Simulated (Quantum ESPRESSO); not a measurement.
# The (100) face of rock-salt TaN (12-atom slab): surface electronic structure, part 2 of 5

Wanted: the bands by layer, the work function or ionisation potential, and valence spectra of the (100) face of rock-salt TaN (12-atom slab). Spin–orbit coupling is left out of the bands unless a step names it.

Quantum ESPRESSO 7.5; DFT, PBEsol, plane waves, ultrasoft GBRV pseudopotentials, scalar-relativistic.

So far: Starting point; Relaxing the atoms.

## 3. Self-consistent run

The self-consistent run comes first.

File scf.in:

```
&control
  calculation = 'scf'
  prefix = 'pes'
  outdir = './tmp'
  pseudo_dir = './pp'
  tprnfor = .true.
/
&system
  ibrav = 0
  nat = 12
  ntyp = 3
  ecutwfc = 40.0
  ecutrho = 200.0
  occupations = 'smearing'
  nbnd = 66
  smearing = 'fd'
  degauss = 0.00147
  nspin = 2
  starting_magnetization(2) = -0.046
  starting_magnetization(3) = 0.046
/
&electrons
  conv_thr = 7.2e-08
  mixing_beta = 0.3
  electron_maxstep = 120
  mixing_mode = 'local-TF'
/
ATOMIC_SPECIES
N 14.0070 n_pbesol_v1.2.uspp.F.UPF
Ta 180.9479 ta_pbesol_v1.uspp.F.UPF
Ta1 180.9479 ta_pbesol_v1.uspp.F.UPF
CELL_PARAMETERS angstrom
 3.081571400 0.000000000 0.000000000
 -3.081571400 3.081571400 0.000000000
 0.000000000 0.000000000 23.895000740
ATOMIC_POSITIONS crystal
N 1.000000000 1.000000000 0.738442950
Ta 1.000000000 0.500000000 0.723554070
N 1.000000000 0.500000000 0.636682740
Ta 1.000000000 1.000000000 0.640500460
N 1.000000000 1.000000000 0.545595310
Ta 1.000000000 0.500000000 0.545595310
N 1.000000000 0.500000000 0.454404690
Ta 1.000000000 1.000000000 0.454404690
N 1.000000000 1.000000000 0.363317240
Ta 1.000000000 0.500000000 0.359499550
Ta1 1.000000000 1.000000000 0.276445920
N 1.000000000 0.500000000 0.261557060
K_POINTS automatic
12 12 1 0 0 0
```

Launch:

```sh
$ OMP_NUM_THREADS=1 mpirun -n 4 pw.x -nk 4 -in scf.in > scf.out
```

The program printed:

```text
[banner, memory and clock lines left out]
Program PWSCF v.7.5 starts

          URL

     Message from routine setup:
     using ibrav=0 with symmetry is DISCOURAGED, use correct ibrav instead

     G-vector sticks info

     bravais-lattice index     =            0
     lattice parameter (alat)  =       5.8233  a.u.
     unit-cell volume          =    1531.2571 (a.u.)^3
     number of atoms/cell      =           12
     number of atomic types    =            3
     number of electrons       =       108.00
     number of Kohn-Sham states=           66
     kinetic-energy cutoff     =      40.0000  Ry
     charge density cutoff     =     200.0000  Ry
     scf convergence threshold =      7.2E-08
     mixing beta               =       0.3000
     number of iterations used =            8  local-TF  mixing
     Exchange-correlation= SLA  PW   PSX  PSC
                           (   1   4  10   8   0   0   0)

     celldm(1)=   5.823326  celldm(2)=   0.000000  celldm(3)=   0.000000
     celldm(4)=   0.000000  celldm(5)=   0.000000  celldm(6)=   0.000000

     crystal axes: (cart. coord. in units of alat)
               a(1) = (   1.000000   0.000000   0.000000 )
               a(2) = (  -1.000000   1.000000   0.000000 )
               a(3) = (   0.000000   0.000000   7.754161 )

     reciprocal axes: (cart. coord. in units 2 pi/alat)
               b(1) = (  1.000000  1.000000 -0.000000 )
               b(2) = (  0.000000  1.000000  0.000000 )
               b(3) = (  0.000000 -0.000000  0.128963 )

     PseudoPot. # 1 for N  read from file:
     ./pp/n_pbesol_v1.2.uspp.F.UPF
     Pseudo is Ultrasoft + core correction, Zval =  5.0
     Generated by new atomic code, or converted to UPF format
     Using radial grid of  729 points,  4 beta functions with:
                l(1) =   0
                l(2) =   0
                l(3) =   1
                l(4) =   1
     Q(r) pseudized with  8 coefficients,  rinner =    0.900   0.900   0.900

     PseudoPot. # 2 for Ta read from file:
     ./pp/ta_pbesol_v1.uspp.F.UPF
     Pseudo is Ultrasoft + core correction, Zval = 13.0
     Generated by new atomic code, or converted to UPF format
     Using radial grid of  921 points,  7 beta functions with:
                l(1) =   0
                l(2) =   0
                l(3) =   1
                l(4) =   1
                l(5) =   2
                l(6) =   2
                l(7) =   3
     Q(r) pseudized with  6 coefficients,  rinner =    1.300   1.300   1.300
                                                       1.300   1.300   1.300
                                                       1.300

     PseudoPot. # 3 for Ta read from file:
     ./pp/ta_pbesol_v1.uspp.F.UPF
     Pseudo is Ultrasoft + core correction, Zval = 13.0
     Generated by new atomic code, or converted to UPF format
     Using radial grid of  921 points,  7 beta functions with:
                l(1) =   0
                l(2) =   0
                l(3) =   1
                l(4) =   1
                l(5) =   2
                l(6) =   2
                l(7) =   3
     Q(r) pseudized with  6 coefficients,  rinner =    1.300   1.300   1.300
                                                       1.300   1.300   1.300
                                                       1.300

     atomic species   valence    mass     pseudopotential
     N                 5.00    14.00700     N ( 1.00)
     Ta               13.00   180.94790     Ta( 1.00)
     Ta1              13.00   180.94790     Ta( 1.00)

     Starting magnetic structure
     atomic species   magnetization
     N               0.000
     Ta             -0.046
     Ta1             0.046

      8 Sym. Ops. (no inversion) found

   Cartesian axes

     site n.     atom                  positions (alat units)
         1        N      tau(   1) = (   0.0000000   1.0000000   5.7260055  )
         2        Ta     tau(   2) = (   0.5000000   0.5000000   5.6105547  )
         3        N      tau(   3) = (   0.5000000   0.5000000   4.9369405  )
         4        Ta     tau(   4) = (   0.0000000   1.0000000   4.9665437  )
         5        N      tau(   5) = (   0.0000000   1.0000000   4.2306339  )
         6        Ta     tau(   6) = (   0.5000000   0.5000000   4.2306339  )
         7        N      tau(   7) = (   0.5000000   0.5000000   3.5235271  )
         8        Ta     tau(   8) = (   0.0000000   1.0000000   3.5235271  )
         9        N      tau(   9) = (   0.0000000   1.0000000   2.8172204  )
        10        Ta     tau(  10) = (   0.5000000   0.5000000   2.7876174  )
        11        Ta1    tau(  11) = (   0.0000000   1.0000000   2.1436062  )
        12        N      tau(  12) = (   0.5000000   0.5000000   2.0281556  )

     number of k points=    28  Fermi-Dirac smearing, width (Ry)=  0.0015
                       cart. coord. in units 2pi/alat
        k(    1) = (   0.0000000   0.0000000   0.0000000), wk =   0.0069444
        k(    2) = (   0.0000000   0.0833333   0.0000000), wk =   0.0277778
        k(    3) = (   0.0000000   0.1666667   0.0000000), wk =   0.0277778
        k(    4) = (   0.0000000   0.2500000   0.0000000), wk =   0.0277778
        k(    5) = (   0.0000000   0.3333333   0.0000000), wk =   0.0277778
        k(    6) = (   0.0000000   0.4166667   0.0000000), wk =   0.0277778
        k(    7) = (   0.0000000  -0.5000000   0.0000000), wk =   0.0138889
        k(    8) = (   0.0833333   0.0833333   0.0000000), wk =   0.0277778
        k(    9) = (   0.0833333   0.1666667   0.0000000), wk =   0.0555556
        k(   10) = (   0.0833333   0.2500000   0.0000000), wk =   0.0555556
        k(   11) = (   0.0833333   0.3333333   0.0000000), wk =   0.0555556
        k(   12) = (   0.0833333   0.4166667   0.0000000), wk =   0.0555556
        k(   13) = (   0.0833333   0.5000000   0.0000000), wk =   0.0277778
        k(   14) = (   0.1666667   0.1666667   0.0000000), wk =   0.0277778
        k(   15) = (   0.1666667   0.2500000   0.0000000), wk =   0.0555556
        k(   16) = (   0.1666667   0.3333333   0.0000000), wk =   0.0555556
[...]
k(   21) = (   0.2500000   0.4166667   0.0000000), wk =   0.0555556
        k(   22) = (   0.2500000   0.5000000   0.0000000), wk =   0.0277778
        k(   23) = (   0.3333333   0.3333333   0.0000000), wk =   0.0277778
        k(   24) = (   0.3333333   0.4166667   0.0000000), wk =   0.0555556
        k(   25) = (   0.3333333   0.5000000   0.0000000), wk =   0.0277778
        k(   26) = (   0.4166667   0.4166667   0.0000000), wk =   0.0277778
[...]
total energy              =    -971.87463659 Ry
     estimated scf accuracy    <       0.00000070 Ry

     total magnetization       =    -0.00 Bohr mag/cell
     absolute magnetization    =     0.00 Bohr mag/cell

     iteration # 18     ecut=    40.00 Ry     beta= 0.30
     Davidson diagonalization with overlap
     ethr =  6.46E-10,  avg # of iterations =  3.1

     negative rho (up, down):  2.912E-01 2.912E-01

     Magnetic moment per site  (integrated on atomic sphere of radius R)
     atom   1 (R=0.278)  charge=  4.4673  magn=  0.0000
     atom   2 (R=0.278)  charge=  8.3731  magn= -0.0000
     atom   3 (R=0.278)  charge=  4.6778  magn=  0.0000
     atom   4 (R=0.278)  charge=  8.4121  magn= -0.0000
     atom   5 (R=0.278)  charge=  4.6339  magn= -0.0000
     atom   6 (R=0.278)  charge=  8.3913  magn= -0.0000
     atom   7 (R=0.278)  charge=  4.6339  magn= -0.0000
     atom   8 (R=0.278)  charge=  8.3913  magn= -0.0000
     atom   9 (R=0.278)  charge=  4.6778  magn=  0.0000
     atom  10 (R=0.278)  charge=  8.4121  magn= -0.0000
     atom  11 (R=0.278)  charge=  8.3731  magn=  0.0000
     atom  12 (R=0.278)  charge=  4.4673  magn= -0.0000

     End of self-consistent calculation

 ------ SPIN UP ------------

          k = 0.0000 0.0000 0.0000 (  6519 PWs)   bands (ev):

   -58.8392 -58.7966 -58.6444 -58.6442 -58.5178 -58.5177 -25.7535 -25.5326
   -25.4646 -25.3190 -25.3036 -25.3036 -25.1683 -25.1683 -25.0873 -25.0873
   -25.0672 -25.0672 -24.9120 -24.8751 -24.8323 -24.8323 -24.8308 -24.8308
    -8.1109  -7.6216  -7.0890  -6.9407  -5.9773  -5.9621   2.4678   3.0737
     3.3789   4.7817   5.1651   5.2689   5.5013   5.6067   5.6067   5.7187
     5.7187   5.7635   5.9006   5.9006   6.0925   6.4472   6.4472   7.1918
     7.3191   7.3191   7.3233   7.3233   8.1481   8.4545   8.8678   8.8678
     9.8248   9.8248  10.4704  10.8450  11.0896  11.4453  11.4453  11.4759
    11.5012  11.9711

          k = 0.0000 0.0833 0.0000 (  6511 PWs)   bands (ev):

   -58.8369 -58.7958 -58.6423 -58.6421 -58.5171 -58.5170 -25.7452 -25.5380
   -25.4767 -25.3657 -25.3077 -25.2959 -25.1869 -25.1630 -25.1324 -25.1091
   -25.0797 -25.0618 -24.8917 -24.8904 -24.8544 -24.8383 -24.8327 -24.8309
    -7.9958  -7.5134  -6.9878  -6.8492  -5.8812  -5.8657   2.4194   2.9818
     3.3371   4.4707   4.7613   4.7735   5.1811   5.2172   5.3218   5.4204
     5.6100   5.6741   5.7099   6.0124   6.0413   6.0894   6.5867   6.9945
     6.9975   7.0101   7.2588   7.8443   8.5959   8.8529   8.9188   8.9287
     9.7586   9.8027  10.6024  11.0987  11.2634  11.4898  11.6413  11.8905
    11.9581  12.3575

          k = 0.0000 0.1667 0.0000 (  6506 PWs)   bands (ev):

[...]
13.0012  13.0764

          k = 0.0000 0.2500 0.0000 (  6540 PWs)   bands (ev):

[...]
13.4212  13.5408

          k = 0.0000 0.3333 0.0000 (  6526 PWs)   bands (ev):

[...]
12.8962  13.0878

          k = 0.0000 0.4167 0.0000 (  6546 PWs)   bands (ev):

[...]
12.8373  12.9023

          k = 0.0000-0.5000 0.0000 (  6536 PWs)   bands (ev):

[...]
12.7570  12.7570

          k = 0.0833 0.0833 0.0000 (  6499 PWs)   bands (ev):

[...]
12.0444  12.8410

          k = 0.0833 0.1667 0.0000 (  6513 PWs)   bands (ev):

[...]
12.5381  13.0464

          k = 0.0833 0.2500 0.0000 (  6531 PWs)   bands (ev):

[...]
12.8633  13.2062

          k = 0.0833 0.3333 0.0000 (  6543 PWs)   bands (ev):

[...]
12.7592  12.9805

          k = 0.0833 0.4167 0.0000 (  6540 PWs)   bands (ev):

[...]
13.0003  13.0569

          k = 0.0833 0.5000 0.0000 (  6542 PWs)   bands (ev):

[...]
12.9627  12.9627

          k = 0.1667 0.1667 0.0000 (  6528 PWs)   bands (ev):

[...]
12.4476  12.5756

          k = 0.1667 0.2500 0.0000 (  6526 PWs)   bands (ev):

[...]
12.7138  12.8421

          k = 0.1667 0.3333 0.0000 (  6538 PWs)   bands (ev):

[...]
12.7714  13.0140

          k = 0.1667 0.4167 0.0000 (  6532 PWs)   bands (ev):

[...]
k =-0.5000-0.5000 0.0000 (  6600 PWs)   bands (ev):

[...]
------ SPIN DOWN ----------

[...]
k = 0.0000-0.5000 0.0000 (  6536 PWs)   bands (ev):

[...]
k = 0.2500 0.3333 0.0000 (  6567 PWs)   bands (ev):

[...]
k = 0.2500 0.4167 0.0000 (  6540 PWs)   bands (ev):

[...]
13.6106  13.6946

          k = 0.2500 0.5000 0.0000 (  6534 PWs)   bands (ev):

[...]
13.8044  13.8045

          k = 0.3333 0.3333 0.0000 (  6582 PWs)   bands (ev):

[...]
13.6489  13.6668

          k = 0.3333 0.4167 0.0000 (  6568 PWs)   bands (ev):

[...]
13.8897  13.9719

          k = 0.3333 0.5000 0.0000 (  6558 PWs)   bands (ev):

[...]
14.0502  14.0505

          k = 0.4167 0.4167 0.0000 (  6594 PWs)   bands (ev):

[...]
14.1345  14.1894

          k = 0.4167 0.5000 0.0000 (  6608 PWs)   bands (ev):

[...]
14.3006  14.3058

          k =-0.5000-0.5000 0.0000 (  6600 PWs)   bands (ev):

   -58.7745 -58.7745 -58.5912 -58.5910 -58.4874 -58.4873 -25.7700 -25.7700
   -25.6152 -25.6152 -25.5407 -25.5407 -25.4559 -25.4559 -25.4055 -25.4055
   -25.2337 -25.2336 -25.1597 -25.1597 -25.1535 -25.1535 -25.0122 -25.0122
    -6.9763  -6.9763  -6.5718  -6.5718  -5.3137  -5.3137   3.5024   3.5024
     3.7194   3.7194   3.8514   3.8514   3.9466   3.9466   4.8905   4.8905
     4.8995   4.8995   5.4011   5.4011   5.5758   5.5758   5.6909   5.6909
     6.6773   6.6774   7.2404   7.2404   9.2558   9.2558  11.8262  11.8262
    12.6608  12.6608  13.7779  13.7779  13.8098  13.8098  14.3773  14.3775
    14.5161  14.5164

     the Fermi energy is    10.6350 ev

!    total energy              =    -971.87463685 Ry
     estimated scf accuracy    <       0.00000006 Ry
     smearing contrib. (-TS)   =      -0.00048807 Ry
     internal energy E=F+TS    =    -971.87414878 Ry

     The total energy is F=E-TS. E is the sum of the following terms:
     one-electron contribution =   -6756.16676688 Ry
     hartree contribution      =    3407.86338457 Ry
     xc contribution           =    -284.84940221 Ry
     ewald contribution        =    2661.27863574 Ry

     total magnetization       =    -0.00 Bohr mag/cell
     absolute magnetization    =     0.00 Bohr mag/cell

     convergence has been achieved in  18 iterations

     negative rho (up, down):  2.912E-01 2.912E-01

     Forces acting on atoms (cartesian axes, Ry/au):

     atom    1 type  1   force =     0.00000000    0.00000000   -0.00254676
     atom    2 type  2   force =     0.00000000    0.00000000   -0.00179027
     atom    3 type  1   force =     0.00000000    0.00000000    0.00149106
     atom    4 type  2   force =     0.00000000    0.00000000    0.00187838
     atom    5 type  1   force =     0.00000000    0.00000000    0.03825042
     atom    6 type  2   force =     0.00000000    0.00000000   -0.03713816
     atom    7 type  1   force =     0.00000000    0.00000000   -0.03824937
     atom    8 type  2   force =     0.00000000   -0.00000000    0.03714131
     atom    9 type  1   force =     0.00000000    0.00000000   -0.00148921
     atom   10 type  2   force =     0.00000000    0.00000000   -0.00187871
     atom   11 type  3   force =     0.00000000    0.00000000    0.00178353
     atom   12 type  1   force =     0.00000000    0.00000000    0.00254778

     Total force =     0.075602     Total SCF correction =     0.000712

     XML data file, charge density, pseudopotentials, collected wavefunctions

                                        0.00s GPU  (    1207 calls)
```

The job ended after 4.7 min (4 MPI ranks of Arm Neoverse V2, shared host; 19 min of CPU time).

Numbers from this step:

```
free energy : -13223.0281 eV
```

## 4. Planar potential and vacuum level

pp.x writes the bare plus Hartree potential and average.x takes its planar mean, whose flat part in the vacuum is the vacuum level.

File pp.in:

```
&inputpp
  prefix = 'pes'
  outdir = './tmp'
  filplot = 'v.dat'
  plot_num = 11
/
```

File average.in:

```
1
v.dat
1.0
400
3
3.779
```

Launch:

```sh
$ OMP_NUM_THREADS=1 pp.x -in pp.in > pp.out
$ OMP_NUM_THREADS=1 average.x < average.in > average.out
```

The program printed:

```text
[banner, memory and clock lines left out]
Program POST-PROC v.7.5 starts

          URL

     ./tmp/pes.save/

     IMPORTANT: XC functional enforced from input :
     Exchange-correlation= PBESOL
                           (   1   4  10   8   0   0   0)
     Any further DFT definition will be discarded
     Please, verify this is what you really want

     G-vector sticks info

     negative rho (up, down):  2.912E-01 2.912E-01

     Calling punch_plot, plot_num =  11
     Writing data to file  v.dat
     Message from routine chdens:
     namelist plot not found or invalid, exiting
```

The job ended after 2.9 s (1 MPI rank).

Numbers from this step:

```
work function, upper face : 3.195 eV
work function, lower face : 3.195 eV
```

The planar mean, electrostatic potential oscillates, so the rows of the table below give means over windows of 2.18 Å about each position, cut where the curve ends. Its maxima inside the range that stand out by 2 % of the span (Å: eV): 7.6: -5.82, 9.7: -3.77, 11.9: -4.45, 14.2: -3.77, 16.3: -5.82. Its minima: 6.3: -16.4, 8.7: -17.2, 10.9: -17.2, 13.0: -17.2, 15.2: -17.2, 17.6: -16.4.

From the Fermi level. Table of planar mean, electrostatic potential by z; means over each step:

```csv
z (Å),"planar mean, electrostatic potential (eV)"
1.09,3.19
3.27,3.15
5.45,-4.23
7.63,-9.65
9.81,-9.68
11.99,-10.0
14.17,-9.68
16.35,-9.54
18.53,-3.56
20.71,3.16
22.89,3.19
```

(Part 2 of 5 ends here.)

[Logs are printed without paths, hosts, clocks, repeated set-up lines and the standing remarks that a program may print on its own settings, such as how far it seeks lower states.]

[Hosts, paths, dates, database ids (printed as entryN), source tags and the programs' standing remarks are cut or masked in the printed files.]

[Maps of the electrostatic potential energy from the unnamed code leave out the sawtooth potential of an applied field or a dipole correction, so their vacuum need not be flat; work functions include it.]
